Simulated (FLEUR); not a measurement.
# Magnetic state of HRh from several starts

Wanted: the moments of HRh and the energy of each order that was tried.

Main program and level: FLEUR MaX-R8.1; PBE; all-electron FLAPW, Dirac cores, scalar-relativistic bands.

Most raw output is cut from this account.

**1. Starting point**

Symmetry: Fm-3m, No. 225, cubic system. Conventional cell: a = 4.025 Å, b = 4.025 Å, c = 4.025 Å, α = 90.00°, β = 90.00°, γ = 90.00°. Nearest to H lie 6 Rh at 2.01 Å. Rh has 6 H at 2.01 Å nearest. Farther neighbours are not listed.

Structure file:

```cif
data_structure
_symmetry_space_group_name_H-M 'P 1'
_symmetry_Int_Tables_number 1
_cell_length_a 2.8461
_cell_length_b 2.8461
_cell_length_c 2.8461
_cell_angle_alpha 60.000
_cell_angle_beta 60.000
_cell_angle_gamma 60.000
_cell_volume 16.30
loop_
_atom_site_label
_atom_site_type_symbol
_atom_site_fract_x
_atom_site_fract_y
_atom_site_fract_z
_atom_site_occupancy
H1 H 0.50000 0.50000 0.50000 1
Rh2 Rh 0.00000 0.00000 0.00000 1
```

The cell comes from a database of computed structures and need not be the stable phase.

**2. Start 1: ferro +**

The parallel start comes first: it shows whether parallel moments hold.

inpgen writes inp.xml from crystal.txt; cutoffs, mixing, functional, smearing and local orbitals are then set in the file. The k list default-1 (kpts.xml, not shown) is a Γ-centred 12×12×12 mesh; where the ranks do not divide the number of points, some are split in two of half the weight.

Input file inp.xml:

```
<?xml version="1.0" encoding="UTF-8" standalone="no"?>
<fleurInput fleurInputVersion="0.39">
   <comment>
      HRh
   </comment>
   <calculationSetup>
      <cutoffs Kmax="4.02" Gmax="12.1" GmaxXC="12.1" numbands="0"/>
      <scfLoop itmax="90" minDistance="0.00002" maxIterBroyd="15" imix="Anderson" alpha="0.05" precondParam="0.0" spinf="2.0" sdNocoIR="T"/>
      <coreElectrons ctail="T" frcor="F" kcrel="0" coretail_lmax="0"/>
      <xcFunctional name="pbe" relativisticCorrections="F"/>
      <magnetism jspins="2"/>
      <soc l_soc="F" theta="0.0" phi="0.0" spav="F"/>
      <expertModes spex="0" secvar="F"/>
      <geometryOptimization l_f="F" forcealpha="1.0" forcemix="BFGS" epsdisp="0.00001" epsforce="0.00001"/>
      <ldaU l_linMix="F" mixParam="0.05" spinf="1.0"/>
   </calculationSetup>
   <cell>
      <bzIntegration valenceElectrons="16.0" mode="hist" fermiSmearingEnergy="0.00293995">
         <kPointListSelection listName="default-1"/>
         <xi:include xmlns:xi="http://www.w3.org/2001/XInclude" href="kpts.xml"> </xi:include>
      </bzIntegration>
      <xi:include xmlns:xi="http://www.w3.org/2001/XInclude" href="sym.xml"> </xi:include>
      <bulkLattice scale="1.0">
         <bravaisMatrix>
            <row-1>    0.0000000000000000     3.8030339181432549     3.8030339181432549</row-1>
            <row-2>    3.8030339181432549     0.0000000000000000     3.8030339181432549</row-2>
            <row-3>    3.8030339181432549     3.8030339181432549     0.0000000000000000</row-3>
         </bravaisMatrix>
      </bulkLattice>
   </cell>
   <atomSpecies>
      <species name="Hydrogen (H)" element="H" atomicNumber="1">
         <mtSphere radius="1.12" gridPoints="371" logIncrement="0.022"/>
         <atomicCutoffs lmax="6" lnonsphr="4"/>
         <electronConfig flipSpins="F">
            <coreConfig></coreConfig>
            <valenceConfig>(1s1/2)</valenceConfig>
            <stateOccupation state="(1s1/2)" spinUp="0.500000" spinDown="0.500000"/>
         </electronConfig>
         <energyParameters s="1" p="2" d="3" f="4"/>
      </species>
      <species name="Rhodium (R1.001" element="Rh" atomicNumber="45">
         <mtSphere radius="2.58" gridPoints="853" logIncrement="0.015"/>
         <atomicCutoffs lmax="10" lnonsphr="8"/>
         <electronConfig flipSpins="F">
            <coreConfig>(1s1/2) (2s1/2) (2p1/2) (2p3/2) (3s1/2) (3p1/2) (3p3/2) (4s1/2) (3d3/2) (3d5/2)</coreConfig>
            <valenceConfig>(4p1/2) (4p3/2) (5s1/2) (4d3/2) (4d5/2)</valenceConfig>
            <stateOccupation state="(5s1/2)" spinUp="0.5" spinDown="0.5"/>
            <stateOccupation state="(4d3/2)" spinUp="1.6" spinDown="1.6"/>
            <stateOccupation state="(4d5/2)" spinUp="2.9005" spinDown="1.8995"/>
         </electronConfig>
         <energyParameters s="5" p="5" d="4" f="4"/>
         <lo type="SCLO" l="1" n="4" eDeriv="0"/>
      </species>
   </atomSpecies>
   <atomGroups>
      <atomGroup species="Hydrogen (H)">
         <relPos label="                   1">1.000/2.000 1.000/2.000 1.000/2.000</relPos>
         <force calculate="T" relaxXYZ="TTT"/>
      </atomGroup>
      <atomGroup species="Rhodium (R1.001">
         <relPos label="                   2">.0000000000 .0000000000 .0000000000</relPos>
         <force calculate="T" relaxXYZ="TTT"/>
      </atomGroup>
   </atomGroups>
   <output dos="F" band="F" slice="F">
      <bandDOS minEnergy="-.5*Htr" maxEnergy="0.5*Htr" sigma="0.015" storeEVData="T"/>
      <plotting iplot="0" polar="F">
         <plot TwoD="T" vec1="  1.0  0.0  0.0" vec2="  0.0  1.0  0.0" vec3="  0.0  0.0  1.0" zero="  0.0  0.0  0.0" file="plot"/>
      </plotting>
      <moessbauerParams electricFieldGradient="F" isomerShift="F" coreHyperfine="F" valenceHyperfine="F"/>
   </output>
</fleurInput>
```

Input file crystal.txt:

```
HRh
&input film=F cartesian=F /
0.00000000000  2.01247888180  2.01247888180
2.01247888180  0.00000000000  2.01247888180
2.01247888180  2.01247888180  0.00000000000
1.8897261246
1.0 1.0 1.0

2
1 0.50000000000  0.50000000000  0.50000000000
45 0.00000000000  0.00000000000  0.00000000000 : 1.001

&kpt div1=12 div2=12 div3=12 gamma=T /
```

Command:

```sh
$ OMP_NUM_THREADS=1 inpgen -f crystal.txt > inpgen.log  # inp.xml is then edited as shown
$ OMP_NUM_THREADS=1 mpirun -n 4 fleur_MPI > fleur.log
```

Wall time 14 s (4 MPI ranks of Intel Xeon Platinum 8559C (Emerald Rapids), shared host); peak memory 0.24 GiB; 55 s of CPU time.

Numbers from this step:

```yaml
free_energy: -130229.6048 eV
program_s_band_gap_on_this_mesh_in_a_metal_only_a_level_spacing: 5.61e-4 eV
final_state: non-magnetic
```

After 26 cycles the seed has died away: no moment is left.

**3. Start 2: antiferro q=(0,1/2,1/2) +-**

Reversing part of the moments tests the sign of the couplings between them.

This order needs a doubled cell of 4 atoms. The mesh is halved along the doubled vector, so that both cells sample the same points. The k list default-1 (kpts.xml, not shown) is a Γ-centred 12×6×12 mesh.

Changes to inp.xml since step 2:

```diff
@@ -17,3 +17,3 @@
    <cell>
-      <bzIntegration valenceElectrons="16.0" mode="hist" fermiSmearingEnergy="0.00293995">
+      <bzIntegration valenceElectrons="32.0" mode="hist" fermiSmearingEnergy="0.00293995">
          <kPointListSelection listName="default-1"/>
@@ -25,4 +25,4 @@
             <row-1>    0.0000000000000000     3.8030339181432549     3.8030339181432549</row-1>
-            <row-2>    3.8030339181432549     0.0000000000000000     3.8030339181432549</row-2>
-            <row-3>    3.8030339181432549     3.8030339181432549     0.0000000000000000</row-3>
+            <row-2>    7.6060678362865097     0.0000000000000000     7.6060678362865097</row-2>
+            <row-3>    7.6060678362865097     3.8030339181432549     3.8030339181432549</row-3>
          </bravaisMatrix>
@@ -54,2 +54,15 @@
       </species>
+      <species name="Rhodium (R-1.001" element="Rh" atomicNumber="45">
+         <mtSphere radius="2.58" gridPoints="853" logIncrement="0.015"/>
+         <atomicCutoffs lmax="10" lnonsphr="8"/>
+         <electronConfig flipSpins="F">
+            <coreConfig>(1s1/2) (2s1/2) (2p1/2) (2p3/2) (3s1/2) (3p1/2) (3p3/2) (4s1/2) (3d3/2) (3d5/2)</coreConfig>
+            <valenceConfig>(4p1/2) (4p3/2) (5s1/2) (4d3/2) (4d5/2)</valenceConfig>
+            <stateOccupation state="(5s1/2)" spinUp="0.5" spinDown="0.5"/>
+            <stateOccupation state="(4d3/2)" spinUp="1.6" spinDown="1.6"/>
+            <stateOccupation state="(4d5/2)" spinUp="1.8995" spinDown="2.9005"/>
+         </electronConfig>
+         <energyParameters s="5" p="5" d="4" f="4"/>
+         <lo type="SCLO" l="1" n="4" eDeriv="0"/>
+      </species>
    </atomSpecies>
@@ -57,3 +70,7 @@
       <atomGroup species="Hydrogen (H)">
-         <relPos label="                   1">1.000/2.000 1.000/2.000 1.000/2.000</relPos>
+         <relPos label="                   1">1.000/2.000 .0000000000 1.000/2.000</relPos>
+         <force calculate="T" relaxXYZ="TTT"/>
+      </atomGroup>
+      <atomGroup species="Hydrogen (H)">
+         <relPos label="                   2">1.000/2.000 1.000/2.000 1.000/2.000</relPos>
          <force calculate="T" relaxXYZ="TTT"/>
@@ -61,3 +78,7 @@
       <atomGroup species="Rhodium (R1.001">
-         <relPos label="                   2">.0000000000 .0000000000 .0000000000</relPos>
+         <relPos label="                   3">.0000000000 .0000000000 .0000000000</relPos>
+         <force calculate="T" relaxXYZ="TTT"/>
+      </atomGroup>
+      <atomGroup species="Rhodium (R-1.001">
+         <relPos label="                   4">.0000000000 1.000/2.000 .0000000000</relPos>
          <force calculate="T" relaxXYZ="TTT"/>
```

Input file crystal.txt:

```
HRh
&input film=F cartesian=F /
0.00000000000  2.01247888180  2.01247888180
4.02495776360  0.00000000000  4.02495776360
4.02495776360  2.01247888180  2.01247888180
1.8897261246
1.0 1.0 1.0

4
1 0.50000000000  0.00000000000  0.50000000000
1 0.50000000000  0.50000000000  0.50000000000
45 0.00000000000  0.00000000000  0.00000000000 : 1.001
45 0.00000000000  0.50000000000  0.00000000000 : -1.001

&kpt div1=12 div2=6 div3=12 gamma=T /
```

Elapsed: 94 s, on 4 MPI ranks; peak memory 0.43 GiB; 6.3 min of CPU time.

The spin moment in the muffin-tin sphere vanishes on all atoms.

Numbers from this step:

```yaml
free_energy: -260459.2095 eV
program_s_band_gap_on_this_mesh_in_a_metal_only_a_level_spacing: 5.62e-4 eV
final_state: non-magnetic
```

It ends in the same state without moments as the first start; the 3.4e-5 meV a seeded atom between them is numerical noise.

**4. Start 3: antiferro q=(0,0,1/2) +-**

An opposed order shows whether neighbours prefer unlike signs.

The cell is doubled to 4 atoms to hold this order. The mesh is halved along the doubled vector, so that both cells sample the same points. The k list default-1 (kpts.xml, not shown) is a Γ-centred 12×12×6 mesh.

Changes to inp.xml since step 3:

```diff
@@ -25,4 +25,4 @@
             <row-1>    0.0000000000000000     3.8030339181432549     3.8030339181432549</row-1>
-            <row-2>    7.6060678362865097     0.0000000000000000     7.6060678362865097</row-2>
-            <row-3>    7.6060678362865097     3.8030339181432549     3.8030339181432549</row-3>
+            <row-2>    3.8030339181432549     0.0000000000000000     3.8030339181432549</row-2>
+            <row-3>    7.6060678362865097     7.6060678362865097     0.0000000000000000</row-3>
          </bravaisMatrix>
@@ -70,7 +70,4 @@
       <atomGroup species="Hydrogen (H)">
-         <relPos label="                   1">1.000/2.000 .0000000000 1.000/2.000</relPos>
-         <force calculate="T" relaxXYZ="TTT"/>
-      </atomGroup>
-      <atomGroup species="Hydrogen (H)">
-         <relPos label="                   2">1.000/2.000 1.000/2.000 1.000/2.000</relPos>
+         <relPos label="                   1">1.000/2.000 1.000/2.000 1.000/4.000</relPos>
+         <relPos label="                   2">1.000/2.000 1.000/2.000 -1.000/4.000</relPos>
          <force calculate="T" relaxXYZ="TTT"/>
@@ -82,3 +79,3 @@
       <atomGroup species="Rhodium (R-1.001">
-         <relPos label="                   4">.0000000000 1.000/2.000 .0000000000</relPos>
+         <relPos label="                   4">.0000000000 .0000000000 1.000/2.000</relPos>
          <force calculate="T" relaxXYZ="TTT"/>
```

Input file crystal.txt:

```
HRh
&input film=F cartesian=F /
0.00000000000  2.01247888180  2.01247888180
2.01247888180  0.00000000000  2.01247888180
4.02495776360  4.02495776360  0.00000000000
1.8897261246
1.0 1.0 1.0

4
1 0.50000000000  0.50000000000  0.25000000000
1 0.50000000000  0.50000000000  0.75000000000
45 0.00000000000  0.00000000000  0.00000000000 : 1.001
45 0.00000000000  0.00000000000  0.50000000000 : -1.001

&kpt div1=12 div2=12 div3=6 gamma=T /
```

Wall time 96 s (4 MPI ranks); peak memory 0.42 GiB.

The spin moment in the muffin-tin sphere vanishes on all atoms.

Read from the output:

```yaml
free_energy: -260459.2095 eV
program_s_band_gap_on_this_mesh_in_a_metal_only_a_level_spacing: 0 eV
final_state: non-magnetic
```

It ends in the same state without moments as the first start; the 5.2e-5 meV a seeded atom between them is numerical noise.

**5. Order 4, typed as no spin polarisation**

A spinless run gives the zero against which the gain from the moments is read.

The k list default-1 (kpts.xml, not shown) is a Γ-centred 12×12×12 mesh.

Input file inp.xml:

```
<?xml version="1.0" encoding="UTF-8" standalone="no"?>
<fleurInput fleurInputVersion="0.39">
   <comment>
      HRh
   </comment>
   <calculationSetup>
      <cutoffs Kmax="4.02" Gmax="12.1" GmaxXC="12.1" numbands="0"/>
      <scfLoop itmax="90" minDistance="0.00002" maxIterBroyd="15" imix="Anderson" alpha="0.05" precondParam="0.0" spinf="2.0" sdNocoIR="T"/>
      <coreElectrons ctail="T" frcor="F" kcrel="0" coretail_lmax="0"/>
      <xcFunctional name="pbe" relativisticCorrections="F"/>
      <magnetism jspins="1"/>
      <soc l_soc="F" theta="0.0" phi="0.0" spav="F"/>
      <expertModes spex="0" secvar="F"/>
      <geometryOptimization l_f="F" forcealpha="1.0" forcemix="BFGS" epsdisp="0.00001" epsforce="0.00001"/>
      <ldaU l_linMix="F" mixParam="0.05" spinf="1.0"/>
   </calculationSetup>
   <cell>
      <bzIntegration valenceElectrons="16.0" mode="hist" fermiSmearingEnergy="0.00293995">
         <kPointListSelection listName="default-1"/>
         <xi:include xmlns:xi="http://www.w3.org/2001/XInclude" href="kpts.xml"> </xi:include>
      </bzIntegration>
      <xi:include xmlns:xi="http://www.w3.org/2001/XInclude" href="sym.xml"> </xi:include>
      <bulkLattice scale="1.0">
         <bravaisMatrix>
            <row-1>    0.0000000000000000     3.8030339181432549     3.8030339181432549</row-1>
            <row-2>    3.8030339181432549     0.0000000000000000     3.8030339181432549</row-2>
            <row-3>    3.8030339181432549     3.8030339181432549     0.0000000000000000</row-3>
         </bravaisMatrix>
      </bulkLattice>
   </cell>
   <atomSpecies>
      <species name="Hydrogen (H)" element="H" atomicNumber="1">
         <mtSphere radius="1.12" gridPoints="371" logIncrement="0.022"/>
         <atomicCutoffs lmax="6" lnonsphr="4"/>
         <electronConfig flipSpins="F">
            <coreConfig></coreConfig>
            <valenceConfig>(1s1/2)</valenceConfig>
            <stateOccupation state="(1s1/2)" spinUp="0.500000" spinDown="0.500000"/>
         </electronConfig>
         <energyParameters s="1" p="2" d="3" f="4"/>
      </species>
      <species name="Rhodium (Rh)" element="Rh" atomicNumber="45">
         <mtSphere radius="2.58" gridPoints="853" logIncrement="0.015"/>
         <atomicCutoffs lmax="10" lnonsphr="8"/>
         <electronConfig flipSpins="F">
            <coreConfig>(1s1/2) (2s1/2) (2p1/2) (2p3/2) (3s1/2) (3p1/2) (3p3/2) (4s1/2) (3d3/2) (3d5/2)</coreConfig>
            <valenceConfig>(4p1/2) (4p3/2) (5s1/2) (4d3/2) (4d5/2)</valenceConfig>
            <stateOccupation state="(5s1/2)" spinUp="0.500000" spinDown="0.500000"/>
            <stateOccupation state="(4d3/2)" spinUp="1.600000" spinDown="1.600000"/>
            <stateOccupation state="(4d5/2)" spinUp="2.400000" spinDown="2.400000"/>
         </electronConfig>
         <energyParameters s="5" p="5" d="4" f="4"/>
         <lo type="SCLO" l="1" n="4" eDeriv="0"/>
      </species>
   </atomSpecies>
   <atomGroups>
      <atomGroup species="Hydrogen (H)">
         <relPos label="                   1">1.000/2.000 1.000/2.000 1.000/2.000</relPos>
         <force calculate="T" relaxXYZ="TTT"/>
      </atomGroup>
      <atomGroup species="Rhodium (Rh)">
         <relPos label="                   2">.0000000000 .0000000000 .0000000000</relPos>
         <force calculate="T" relaxXYZ="TTT"/>
      </atomGroup>
   </atomGroups>
   <output dos="F" band="F" slice="F">
      <bandDOS minEnergy="-.5*Htr" maxEnergy="0.5*Htr" sigma="0.015" storeEVData="T"/>
      <plotting iplot="0" polar="F">
         <plot TwoD="T" vec1="  1.0  0.0  0.0" vec2="  0.0  1.0  0.0" vec3="  0.0  0.0  1.0" zero="  0.0  0.0  0.0" file="plot"/>
      </plotting>
      <moessbauerParams electricFieldGradient="F" isomerShift="F" coreHyperfine="F" valenceHyperfine="F"/>
   </output>
</fleurInput>
```

Input file crystal.txt:

```
HRh
&input film=F cartesian=F /
0.00000000000  2.01247888180  2.01247888180
2.01247888180  0.00000000000  2.01247888180
2.01247888180  2.01247888180  0.00000000000
1.8897261246
1.0 1.0 1.0

2
1 0.50000000000  0.50000000000  0.50000000000
45 0.00000000000  0.00000000000  0.00000000000

&kpt div1=12 div2=12 div3=12 gamma=T /
```

The job ended after 5.5 s (4 MPI ranks; peak memory 0.19 GiB).

This step gave:

```yaml
free_energy: -130229.6048 eV
program_s_band_gap_on_this_mesh_in_a_metal_only_a_level_spacing: 5.64e-4 eV
final_state: non-magnetic (no spin polarisation)
```

It ends in the same state without moments as the first start; the 0.0026 meV a seeded atom between them is numerical noise.

**6. Ranking**

Free energies are divided by the number of seeded atoms, so that cells of unlike size compare. Wavevectors q in the names are fractions of the primitive cell's reciprocal vectors.

Orders:

| start | final state | typed order kept | energy over the lowest (meV a seeded atom) | largest sphere moment (μB) | net moment (μB a primitive cell) | mesh matched | CPU time (s) |
| --- | --- | --- | --- | --- | --- | --- | --- |
| ferro + | non-magnetic | no | 5.17e-5 | 0 | 0 | yes | 54.52 |
| antiferro q=(0,1/2,1/2) +- | non-magnetic | no | 8.57e-5 | 0 | 0 | yes | 376.4 |
| antiferro q=(0,0,1/2) +- | non-magnetic | no | 0 | 0 | 0 | yes | 381.5 |
| no spin polarisation | non-magnetic | - | 0.002604 | 0 | 0 | yes | 21.11 |

**7. Outcome**

| Item | Value |
| --- | --- |
| lowest state found | non-magnetic (typed antiferro q=(0,0,1/2) +-) |
| largest site spin moment | 0 μB |

What this shows: The lowest state carries no moment above 0.15 μB, and no start kept one. This is the lowest of 4 finished starts, no proof of the ground state.

[Logs and program files are shortened in this print: banners, set-up blocks, solver, clock and traceback lines can be left out without a mark of their own.]

[Logs are printed without paths, hosts, clocks, repeated set-up lines and the standing remarks that a program may print on its own settings, such as how far it seeks lower states.]

[Hosts, paths, dates, database ids (printed as entryN), source tags and the programs' standing remarks are cut or masked in the printed files.]

[Where a cell is said to come from a database of computed structures, the database is the Materials Project.]
